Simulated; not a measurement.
# Angle-resolved view of bilayer T-HfS2

How far below the vacuum do the levels of bilayer T-HfS2 lie, and where along the normal do they sit?

Program: an electronic-structure code. Level of theory: DFT, PBEsol, plane-wave PAW, default files, scalar-relativistic, in the first sound run; inputs show where later runs differ. Results are calculated unless marked as measured.

Most raw output is cut from this account.

### Step 1. Starting point

The cell holds 6 atoms: 4 S and 2 Hf. Cell: a = 3.640 Å, b = 3.640 Å, c = 23.914 Å, α = 90.0°, β = 90.0°, γ = 120.0°. It derives from HfS2. How the cell was made: sheets cut from a layered crystal; 2 sheets. Regions: L1, 1 atom (1 S); L2, 1 atom (1 Hf); L3, 1 atom (1 S); rest, 3 atoms (2 S and 1 Hf). Vacuum lies along c.

### Step 2. Relaxation

Levels and vacuum steps follow bond lengths, so the atoms are relaxed first. A dispersion term is on, which sets the spacing of the sheets.

input.yaml

```yaml
crystal:
  lattice:
    - [3.63966418, 0.0, 0.0]
    - [-1.81983209, 3.152041641, 0.0]
    - [0.0, 0.0, 23.9143686843]
  atoms:
    - { symbol: S, position: [0.333333333, 0.666666667, 0.686381016] }
    - { symbol: Hf, position: [0.0, 0.0, 0.62660929] }
    - { symbol: S, position: [0.666666667, 0.333333333, 0.566837563] }
    - { symbol: S, position: [0.333333333, 0.666666667, 0.433162437] }
    - { symbol: Hf, position: [0.0, 0.0, 0.37339071] }
    - { symbol: S, position: [0.666666667, 0.333333333, 0.313618984] }
kpoints:
  mp_grid: { grid: [6, 6, 1] }
scf:
  occupations: { method: fermi_dirac, width: 0.02 }
  n_extra_bands: 8
hamiltonian:
  xc: pbesol
  pseudopotentials: { kind: paw }
  dispersion: d3bj
output:
  forces: true
  write_potential: true
  volumetric_format: []
relax:
  f_tol: 0.03
  max_steps: 45
```

On the command line:

```sh
dft run input.yaml --threads 4 --pin off --max-ram 10240MiB --backend cpu --events-out ev --progress --plain --runs-dir out
```

Run time: 5.9 s. Hardware: 4 threads of Intel Xeon 6975P-C (Granite Rapids), shared host; peak memory 0.79 GiB; 20 s of CPU time.

The steps of the relaxation:

| step | energy less that of the first step (eV) | largest force component (eV/Å) |
| --- | --- | --- |
| 1 | 0.0000 | 0.0981 |
| 2 | -0.0506 | 0.0422 |
| 3 | -0.0303 | 0.2380 |
| 4 | -0.0561 | 0.0270 |

Relaxation step 3 was tried and not accepted.

Forces are held to the 12 operations that the run works with; a distortion that breaks them can't arise in this run.

The atoms that moved most (Å):

| atom | dx | dy | dz | length |
| --- | --- | --- | --- | --- |
| S6 | 0.000 | 0.000 | 0.242 | 0.242 |
| S1 | 0.000 | 0.000 | -0.242 | 0.242 |
| Hf2 | 0.000 | 0.000 | -0.232 | 0.232 |
| Hf5 | 0.000 | 0.000 | 0.232 | 0.232 |
| S3 | 0.000 | 0.000 | -0.222 | 0.222 |
| S4 | 0.000 | 0.000 | 0.222 | 0.222 |

The relaxed structure:

```xyz
6
Lattice="3.6397 0.0000 0.0000 -1.8198 3.1520 0.0000 0.0000 0.0000 23.9144" Properties=species:S:1:pos:R:3
S     0.0000    2.1014   16.1725
Hf    0.0000    0.0000   14.7528
S     1.8198    1.0507   13.3336
S     0.0000    2.1014   10.5807
Hf    0.0000    0.0000    9.1616
S     1.8198    1.0507    7.7419
```

A gap read on the k-mesh alone can miss the band edges.

This step gave:

```yaml
free_energy: -34746.5415 eV
fermi_energy: 1.667 eV
symmetry_operations: 12
gap_on_the_k_mesh: 1.200 eV
ionisation_potential_upper_face: 6.365 eV
upper_vacuum_level_less_the_lowest_empty_level_kohn_sham_affinity: 5.165 eV
ionisation_potential_lower_face: 6.365 eV
```

The relaxation ends 9.4 meV an atom lower, with a largest force component of 0.027 eV/Å.

### Step 3. Bands by layer

This is the main run. States are solved along the surface zone's path and weighed by where they lie along the normal, since photoemission sees the top layers.

input.yaml

```yaml
crystal:
  lattice:
    - [3.6396641799, 0.0, 0.0]
    - [-1.81983209, 3.1520416411, 0.0]
    - [0.0, 0.0, 23.9143686843]
  atoms:
    - { symbol: S, position: [0.3333333333, 0.6666666667, 0.6762654577] }
    - { symbol: Hf, position: [0.0, 0.0, 0.6169015586] }
    - { symbol: S, position: [0.6666666667, 0.3333333333, 0.5575575791] }
    - { symbol: S, position: [0.3333333333, 0.6666666667, 0.4424424209] }
    - { symbol: Hf, position: [0.0, 0.0, 0.3830984414] }
    - { symbol: S, position: [0.6666666667, 0.3333333333, 0.3237345423] }
kpoints:
  mp_grid: { grid: [12, 12, 1] }
scf:
  occupations: { method: fermi_dirac, width: 0.02 }
  n_extra_bands: 9
hamiltonian:
  xc: pbesol
  pseudopotentials: { kind: paw }
output:
  forces: true
  write_potential: true
  volumetric_format: []
  efg: { contact_densities: true }
  dos:
    projected: true
    de: 0.05
    e_range: [-30, 12]
    method: { smearing: { sigma: 0.12, scheme: gaussian } }
  eigenstates:
    kpoints:
      - [0.33333333, 0.33333333, 0.0]
      - [0.31666667, 0.31666667, 0.0]
      - [0.3, 0.3, 0.0]
      - [0.28333333, 0.28333333, 0.0]
      - [0.26666667, 0.26666667, 0.0]
      - [0.25, 0.25, 0.0]
      # [... 40 more points ...]
      - [0.36666667, 0.26666667, 0.0]
      - [0.35, 0.3, 0.0]
    e_range: [-8.0, 6.0]
    unfold:
      supercell_matrix: [[1, 0, 0], [0, 1, 0], [0, 0, 1]]
      layers:
        axis: 3
        edges: [0.156472, 0.412771, 0.412871, 0.587129, 0.587229, 0.843528]
```

Elapsed: 11 s, on 4 threads; peak memory 0.94 GiB; 39 s of CPU time.

Numbers from this step:

```
free energy                                                         : -34745.0748 eV
Fermi energy                                                        : 1.665 eV
gap on the k-mesh                                                   : 1.207 eV
zero of energy                                                      : valence-band maximum
share of occupied states in no projected shell                      : 0.0048 of the occupied states in the window
ionisation potential, upper face                                    : 6.370 eV
upper vacuum level less the lowest empty level (Kohn–Sham affinity) : 5.163 eV
ionisation potential, lower face                                    : 6.370 eV
```

A(k,E), total over k along the path and E. Zero: valence-band maximum.

Ten even steps from '_' (0.05 eV⁻¹) to '@' (5.66 eV⁻¹), each cell a mean:
```
____..::----========--......--====--::..____________________
__......::--::......__________..........::::------::......__
++++====--::------..__________..::--==**####******####**++++
++====--::......::----::....--====++==--....____......--==++
======++++++++==------============::..________________::--==
......::::--==++**############++::....____________..----....
________________......------::::--------::::::::::--..______
________________________..__________....::::----::__________
____________________....::......____________________________
____________..::::--++%%@@@@**==--::::..____________________
______..::==----==****--::--******++====------::::....______
::--====--::::======--::::::--==::--==++****++++++======--::
@@%%**++++++++====..............==::::::----======******%%@@
--==++####**++++----::::--::::--==********########%%%%**==--
::--++++====++++++**##########**++==++++============--++--::
%%##++====****++====--::::::::--==++++==----::::::--====##%%
++++++++++==--::::::::::::::::::::----==--....____....--++++
__......__________....::::::....______..::----::::------..__
____________________________________________..::::..________
____________________________________________________________
____________________________________________________________
____________________________________________________________
```
Columns: k along the path (Å⁻¹) from 0 to 2.72; rows upwards: E (eV) from -7.10 to 5.19.

A(k,E), top over k along the path and E. Zero: valence-band maximum.

Ten even steps from '0' (0.02 eV⁻¹) to '9' (1.85 eV⁻¹), each cell a mean:
```
011234455431113444310000001100
111234311100000111112344422111
666543443100000123579999999876
655432113431113456632111112456
555666654334444552100000001245
111234557898888531100000013321
000000001123432234433222331000
000000000000110000112233200000
000000000011211100000000000000
000000122357875332110000000000
000123334563225555433322211000
233421244432223422355555544322
986445533111111132122333456689
345776543323332346666677788643
234444555677777655555444433432
875456665432223455543222233468
444443222222222222332100011244
001100000112221100012322233210
000000000000000000000012210000
000000000000000000000000000000
000000000000000000000000000000
000000000000000000000000000000
```
Columns: k along the path (Å⁻¹) from 0 to 2.72; rows upwards: E (eV) from -7.10 to 5.19.

A(k,E), middle over k along the path and E. Zero: valence-band maximum.

Ten even steps from '0' (0.02 eV⁻¹) to '9' (2.34 eV⁻¹), each cell a mean:
```
000112232221012222100000000000
000001110000000000000000000000
221111122100000012232211122222
222211001221112333210000000122
222333332223332221000000000122
000112233443333211000000012210
000000000011111122222111221000
000000000000000000011222100000
000000000011211000000000000000
000000122359996432210000000000
000123334673236665443322211000
234432244432222422355555543332
875445444100000142122333355678
334565543222222235655677777533
124433344455555433333334433421
764345543221111234443322233467
665554322211111122343100011356
111100000111111100012332234311
000000000000000000000012210000
000000000000000000000000000000
000000000000000000000000000000
000000000000000000000000000000
```
Columns: k along the path (Å⁻¹) from 0 to 2.72; rows upwards: E (eV) from -7.10 to 5.19.

Peaks of A(k,E) at the labelled points: for each region the eleven nearest the zero at most, each over 6 % of that point's highest, and the highest may be left out; weight and spread sum the levels within three half widths or 0.3 eV, so near peaks share levels. Peaks of the spectral function, the first 40 of 57 rows:

| point | weight on | E (eV) | A (1/eV) | weight near the peak | rms spread of levels (eV) |
| --- | --- | --- | --- | --- | --- |
| K | total | -3.7 | 6.785 | 6 | 0.175 |
| K | total | -1.96 | 6.442 | 6 | 0.162 |
| K | total | -1.76 | 6.179 | 6 | 0.162 |
| K | total | 2.64 | 3.1 | 2 | 0.076 |
| K | total | 3.58 | 5.235 | 4 | 0.102 |
| K | top | -3.52 | 1.98 | 1.795 | 0.18 |
| K | top | -1.96 | 2.118 | 1.892 | 0.158 |
| K | top | 2.64 | 1.23 | 0.794 | 0.076 |
| K | top | 3.58 | 2.093 | 1.601 | 0.102 |
| K | middle | -3.72 | 3.093 | 2.406 | 0.146 |
| K | middle | -1.94 | 2.207 | 2.212 | 0.167 |
| K | middle | -1.72 | 2.349 | 2.212 | 0.167 |
| K | middle | 2.64 | 0.638 | 0.409 | 0.076 |
| K | middle | 3.58 | 1.047 | 0.796 | 0.102 |
| Γ | total | -4.54 | 1.806 | 1 | 0 |
| Γ | total | -3.76 | 1.986 | 1 | 0 |
| Γ | total | -2.78 | 6.487 | 4 | 0.018 |
| Γ | total | -1.32 | 1.965 | 1 | 0 |
| Γ | total | -0.08 | 7.183 | 5 | 0.076 |
| Γ | total | 1.96 | 6.58 | 4 | 0.02 |
| Γ | total | 2.82 | 3.366 | 2 | 0.054 |
| Γ | top | -4.54 | 0.572 | 0.311 | 0 |
| Γ | top | -3.76 | 0.749 | 0.389 | 0 |
| Γ | top | -2.78 | 2.225 | 1.372 | 0.018 |
| Γ | top | -1.32 | 0.651 | 0.335 | 0 |
| Γ | top | -0.08 | 2.012 | 1.396 | 0.077 |
| Γ | top | 1.96 | 2.604 | 1.599 | 0.02 |
| Γ | top | 2.8 | 1.066 | 0.615 | 0.054 |
| Γ | middle | -4.54 | 0.661 | 0.378 | 0 |
| Γ | middle | -3.76 | 0.486 | 0.222 | 0 |
| Γ | middle | -2.78 | 2.034 | 1.254 | 0.018 |
| Γ | middle | -1.32 | 0.662 | 0.328 | 0 |
| Γ | middle | -0.08 | 3.156 | 2.205 | 0.075 |
| Γ | middle | 1.96 | 1.365 | 0.799 | 0.02 |
| Γ | middle | 2.82 | 1.232 | 0.769 | 0.054 |
| M | total | -4.9 | 3.146 | 2 | 0.044 |
| M | total | -3.38 | 2.247 | 2 | 0.23 |
| M | total | -2.4 | 5.376 | 5 | 0.236 |
| M | total | -1.58 | 2.754 | 3 | 0.237 |
| M | total | -1.02 | 3.928 | 4 | 0.263 |

The DOS has structure finer than the step of the table below, so its rows give means over 0.5 eV, whole bins alone (the curve runs from -14.8 to 4.97 eV). Peaks (eV: height): total -11.83: 102; Hf 4f -11.83: 97.6; S 3p -3.53: 5.50, -2.53: 7.58, -2.13: 6.54, -1.23: 5.17; S 3s -11.93: 5.66, -11.23: 7.74; Hf 5d -11.33: 1.18, -2.53: 3.45, 2.17: 3.67, 3.97: 8.67.

* holds the states left over by the projection beside any projected weight of its own. Table of DOS by E, zero at the valence-band maximum; means over each step; values in states/eV/cell:

| E (eV) | total | Hf 4f | S 3p | S 3s | Hf 5d | Hf 6s | Hf 6p* |
| --- | --- | --- | --- | --- | --- | --- | --- |
| -14.0 | 0 | 0 | 0 | 0 | 0 | 0 | 0 |
| -13.5 | 0.00113 | 0 | 1.2e-5 | 6.7e-4 | 0 | 4.4e-4 | 7.3e-7 |
| -13.0 | 0.547 | 0.00465 | 0.00904 | 0.333 | 0.00300 | 0.196 | 0.00140 |
| -12.5 | 1.86 | 0.173 | 0.0389 | 1.14 | 0.0296 | 0.460 | 0.0117 |
| -12.0 | 41.7 | 36.9 | 0.0986 | 3.80 | 0.582 | 0.312 | 0.0437 |
| -11.5 | 24.1 | 18.0 | 0.0770 | 4.82 | 0.925 | 0.200 | 0.0529 |
| -11.0 | 3.75 | 0.842 | 0.0277 | 2.57 | 0.242 | 0.0317 | 0.0397 |
| -10.5 | 5.4e-4 | 1.1e-4 | 0 | 4.1e-4 | 8.9e-6 | 1.7e-6 | 7.7e-6 |
| -10.0 | 0 | 0 | 0 | 0 | 0 | 0 | 0 |
| -9.5 | 0 | 0 | 0 | 0 | 0 | 0 | 0 |
| -9.0 | 0 | 0 | 0 | 0 | 0 | 0 | 0 |
| -8.5 | 0 | 0 | 0 | 0 | 0 | 0 | 0 |
| -8.0 | 0 | 0 | 0 | 0 | 0 | 0 | 0 |
| -7.5 | 0 | 0 | 0 | 0 | 0 | 0 | 0 |
| -7.0 | 0 | 0 | 0 | 0 | 0 | 0 | 0 |
| -6.5 | 0 | 0 | 0 | 0 | 0 | 0 | 0 |
| -6.0 | 0 | 0 | 0 | 0 | 0 | 0 | 0 |
| -5.5 | 1.4e-4 | 0 | 8.0e-5 | 0 | 3.5e-5 | 1.9e-5 | 1.3e-6 |
| -5.0 | 0.674 | 1.2e-4 | 0.400 | 0.0109 | 0.163 | 0.0928 | 0.00698 |
| -4.5 | 2.80 | 0.00133 | 1.74 | 0.0873 | 0.623 | 0.323 | 0.0305 |
| -4.0 | 3.64 | 0.00226 | 2.42 | 0.138 | 0.751 | 0.287 | 0.0443 |
| -3.5 | 6.23 | 0.00240 | 4.42 | 0.217 | 1.28 | 0.191 | 0.119 |
| -3.0 | 5.01 | 0.00237 | 3.49 | 0.0879 | 1.24 | 0.102 | 0.0937 |
| -2.5 | 8.89 | 0.00416 | 6.00 | 0.122 | 2.56 | 0.0767 | 0.130 |
| -2.0 | 6.20 | 0.00484 | 4.62 | 0.207 | 1.21 | 0.0472 | 0.120 |
| -1.5 | 5.34 | 0.00800 | 4.51 | 0.108 | 0.567 | 0.0365 | 0.116 |
| -1.0 | 5.07 | 0.00885 | 4.46 | 0.0644 | 0.432 | 0.0123 | 0.0969 |
| -0.5 | 3.11 | 0.00636 | 2.83 | 0.0255 | 0.193 | 0.00732 | 0.0453 |
| 0.0 | 1.02 | 0.00247 | 0.970 | 0.00442 | 0.0320 | 1.9e-4 | 0.0136 |
| 0.5 | 1.0e-3 | 0 | 9.7e-4 | 0 | 1.0e-5 | 0 | 1.4e-5 |
| 1.0 | 0.276 | 0 | 0.0546 | 0.00803 | 0.192 | 0.0108 | 0.0104 |
| 1.5 | 2.43 | 4.1e-4 | 0.510 | 0.0541 | 1.69 | 0.0804 | 0.102 |
| 2.0 | 3.81 | 0.00100 | 0.656 | 0.0418 | 2.89 | 0.0644 | 0.160 |
| 2.5 | 2.97 | 0.00107 | 0.524 | 0.0102 | 2.27 | 0.0328 | 0.123 |
| 3.0 | 2.69 | 0.00110 | 0.665 | 0.0153 | 1.86 | 0.0241 | 0.130 |
| 3.5 | 4.45 | 0.00148 | 0.922 | 0.0158 | 3.27 | 0.0613 | 0.182 |
| 4.0 | 7.17 | 9.9e-4 | 0.703 | 0.0221 | 5.91 | 0.341 | 0.195 |
| 4.5 | 0.214 | 0 | 0.0211 | 0.00150 | 0.174 | 0.0108 | 0.00736 |

This run's widths, added to any smearing of the DOS itself: Gaussian 0.6 eV, Lorentzian 0.2 eV. Intensity against binding energy, zero at the valence-band maximum; values in % of the maximum within 13 eV:

| binding energy (eV) | 21.2 eV | 100 eV | 1486.7 eV | 5414.7 eV |
| --- | --- | --- | --- | --- |
| -1 | 1.23 | 0.154 | 0.0376 | 0.0720 |
| 0 | 12.2 | 1.59 | 0.202 | 0.408 |
| 1 | 48.8 | 5.83 | 0.770 | 1.87 |
| 2 | 75.7 | 7.02 | 1.26 | 4.00 |
| 3 | 75.7 | 6.29 | 1.26 | 4.25 |
| 4 | 46.6 | 4.15 | 0.860 | 3.00 |
| 5 | 12.1 | 1.05 | 0.275 | 0.885 |
| 6 | 1.22 | 0.200 | 0.112 | 0.172 |
| 7 | 0.575 | 0.189 | 0.144 | 0.179 |
| 8 | 0.351 | 0.255 | 0.222 | 0.256 |
| 9 | 0.240 | 0.443 | 0.411 | 0.461 |
| 10 | 0.175 | 1.13 | 1.07 | 1.22 |
| 11 | - | 13.9 | 12.1 | 17.0 |
| 12 | - | 83.2 | 83.1 | 83.5 |
| 13 | - | 3.21 | 2.88 | 3.95 |
| 14 | - | 0.689 | 0.664 | 0.728 |

Maxima picked by a test of local sharpness, so broad peaks and shoulders can be missing; peaks within 0.45 eV of a curve's cut are left out. Valence peaks, by row:

| photon energy (eV) | binding energy (eV) | height (% of the maximum within 13 eV) | main shell | its share (%) |
| --- | --- | --- | --- | --- |
| 21.2 | 2.503 | 100 | Hf 5d | 54.1 |
| 100 | 11.8 | 100 | Hf 4f | 94.79 |
| 100 | 2.403 | 8.137 | S 3p | 85.66 |
| 1487 | 11.8 | 100 | Hf 4f | 97.79 |
| 5415 | 11.8 | 100 | Hf 4f | 89.01 |
| 5415 | 2.503 | 5.55 | Hf 5d | 75.86 |

From the valence-band maximum. The planar mean, electrostatic potential by z:

| z (Å) | planar mean, electrostatic potential (eV) |
| --- | --- |
| 0 | 6.37 |
| 1 | 6.37 |
| 2 | 6.37 |
| 3 | 6.37 |
| 4 | 6.37 |
| 5 | 6.36 |
| 6 | 6.21 |
| 7 | 2.36 |
| 8 | -5.78 |
| 9 | -9.49 |
| 10 | -6.21 |
| 11 | -2.02 |
| 12 | 5.35 |
| 13 | -2.97 |
| 14 | -6.40 |
| 15 | -9.19 |
| 16 | -5.56 |
| 17 | 3.31 |
| 18 | 6.25 |
| 19 | 6.36 |
| 20 | 6.37 |
| 21 | 6.37 |
| 22 | 6.37 |
| 23 | 6.37 |

The intensity has structure finer than the step of the table below, so its rows give means over 0.5 eV, whole bins alone (the curve runs from -14.8 to 1.47 eV). Peaks (eV: height): S K-beta -2.43: 99.9; S K-beta, E along x -2.53: 105; S K-beta, E along y -2.53: 105; S K-beta, E along z -2.13: 106; S L2,3 -11.93: 68.6, -11.33: 97.7.

Shapes are the site's partial DOS without matrix elements, which overweights lines from ligand s bands. Table of intensity by emission energy less the core level's binding energy, zero at the valence-band maximum; means over each step; values in % of the unpolarised maximum:

| emission energy less the core level's binding energy (eV) | S K-beta | S K-beta, E along x | S K-beta, E along y | S K-beta, E along z | S L2,3 | Hf L-beta5 |
| --- | --- | --- | --- | --- | --- | --- |
| -14.5 | 0.288 | 0.278 | 0.278 | 0.307 | 0.119 | 13.7 |
| -14.0 | 0.335 | 0.316 | 0.316 | 0.372 | 0.190 | 16.1 |
| -13.5 | 0.425 | 0.378 | 0.378 | 0.519 | 0.451 | 19.1 |
| -13.0 | 0.676 | 0.527 | 0.527 | 0.975 | 5.77 | 22.4 |
| -12.5 | 1.17 | 0.872 | 0.872 | 1.76 | 18.9 | 25.7 |
| -12.0 | 1.74 | 1.41 | 1.41 | 2.41 | 54.9 | 28.4 |
| -11.5 | 1.69 | 1.45 | 1.45 | 2.16 | 71.3 | 29.7 |
| -11.0 | 1.15 | 0.975 | 0.975 | 1.50 | 39.9 | 29.5 |
| -10.5 | 0.776 | 0.730 | 0.730 | 0.868 | 1.26 | 28.4 |
| -10.0 | 0.743 | 0.735 | 0.735 | 0.760 | 0.389 | 26.9 |
| -9.5 | 0.808 | 0.814 | 0.814 | 0.796 | 0.207 | 25.9 |
| -9.0 | 0.921 | 0.937 | 0.937 | 0.888 | 0.131 | 25.6 |
| -8.5 | 1.08 | 1.11 | 1.11 | 1.03 | 0.0914 | 26.2 |
| -8.0 | 1.30 | 1.34 | 1.34 | 1.22 | 0.0682 | 27.8 |
| -7.5 | 1.61 | 1.67 | 1.67 | 1.49 | 0.0538 | 30.5 |
| -7.0 | 2.07 | 2.16 | 2.16 | 1.89 | 0.0446 | 34.5 |
| -6.5 | 2.80 | 2.95 | 2.95 | 2.50 | 0.0391 | 39.9 |
| -6.0 | 4.11 | 4.38 | 4.38 | 3.56 | 0.0373 | 47.0 |
| -5.5 | 7.19 | 7.87 | 7.87 | 5.81 | 0.0431 | 55.7 |
| -5.0 | 17.1 | 19.4 | 19.4 | 12.5 | 0.241 | 65.8 |
| -4.5 | 35.8 | 38.8 | 38.8 | 29.9 | 1.34 | 76.6 |
| -4.0 | 54.2 | 55.4 | 55.4 | 51.7 | 2.23 | 86.7 |
| -3.5 | 73.0 | 77.3 | 77.3 | 64.3 | 3.10 | 94.8 |
| -3.0 | 80.2 | 89.4 | 89.4 | 61.6 | 1.43 | 99.2 |
| -2.5 | 96.6 | 102 | 102 | 86.7 | 1.93 | 99.0 |
| -2.0 | 90.4 | 85.7 | 85.7 | 99.9 | 2.98 | 94.0 |
| -1.5 | 84.6 | 83.7 | 83.7 | 86.4 | 1.69 | 85.1 |
| -1.0 | 78.0 | 72.5 | 72.5 | 89.0 | 1.00 | 74.3 |
| -0.5 | 54.6 | 45.3 | 45.3 | 73.1 | 0.423 | 63.1 |
| 0.0 | 27.2 | 21.2 | 21.2 | 39.4 | 0.0948 | 52.6 |
| 0.5 | 10.6 | 8.74 | 8.74 | 14.3 | 0.0178 | 43.5 |
| 1.0 | 5.46 | 4.80 | 4.80 | 6.80 | 0.0123 | 36.0 |

Sums over each group's atoms; left-over states aren't shared out by site. Site centres, by row:

| group | element | shell | occupied states | centre of occupied part (eV) | centre up to the window's top (eV) |
| --- | --- | --- | --- | --- | --- |
| layer 1 | S | 3s | 1.716 | -10.97 | -10.69 |
| layer 1 | S | 3p | 4.511 | -2.322 | -1.729 |
| layer 2 | Hf | 6s | 0.5938 | -8.044 | -5.63 |
| layer 2 | Hf | 5d | 2.706 | -4.227 | 0.451 |
| layer 2 | Hf | 4f | 14 | -11.79 | -11.78 |
| layer 3 | S | 3s | 1.718 | -10.99 | -10.73 |
| layer 3 | S | 3p | 4.515 | -2.421 | -1.848 |
| other layers | S | 3s | 3.434 | -10.98 | -10.71 |
| other layers | S | 3p | 9.025 | -2.372 | -1.788 |
| other layers | Hf | 6s | 0.5938 | -8.044 | -5.63 |
| other layers | Hf | 5d | 2.706 | -4.227 | 0.451 |
| other layers | Hf | 4f | 14 | -11.79 | -11.78 |

The spectra weight each projected shell by its atomic cross section (Dirac–Hartree–Slater) and angular factor, for unpolarised light with the analyser at 90° from the beam. Broadening, on top of any smearing of the DOS itself: a Gaussian of 0.6 eV and a Lorentzian of 0.2 eV plus 0 times the binding energy (full widths), Fermi edge at 300 K. Each atom is damped by exp[−depth/(λ cos θ)], θ = 30° from the normal, λ from the universal curve. Curves are cut 10 eV under the photon energy, above any shell that the free atom's threshold puts out of reach, or at the lower edge of the window: 10.3 eV at 21.2 eV, 14.9 eV at 100 eV, 14.9 eV at 1486.7 eV and 14.9 eV at 5414.7 eV. A star in tables and legends marks shells that hold the states left over by the projection (0.5 % of the filled ones), a stand-in for orbitals that the files don't project on. Dipole terms alone, which is rough above 3 keV; no background, satellites or final-state effects.

(Continued in part 2 of 2.)

[Logs are printed without paths, hosts, clocks, repeated set-up lines and the standing remarks that a program may print on its own settings, such as how far it seeks lower states.]

[Hosts, paths, dates, database ids (printed as entryN), source tags and the programs' standing remarks are cut or masked in the printed files.]

[Maps of the electrostatic potential energy from the program leave out the sawtooth potential of an applied field or a dipole correction, so their vacuum need not be flat; work functions include it.]
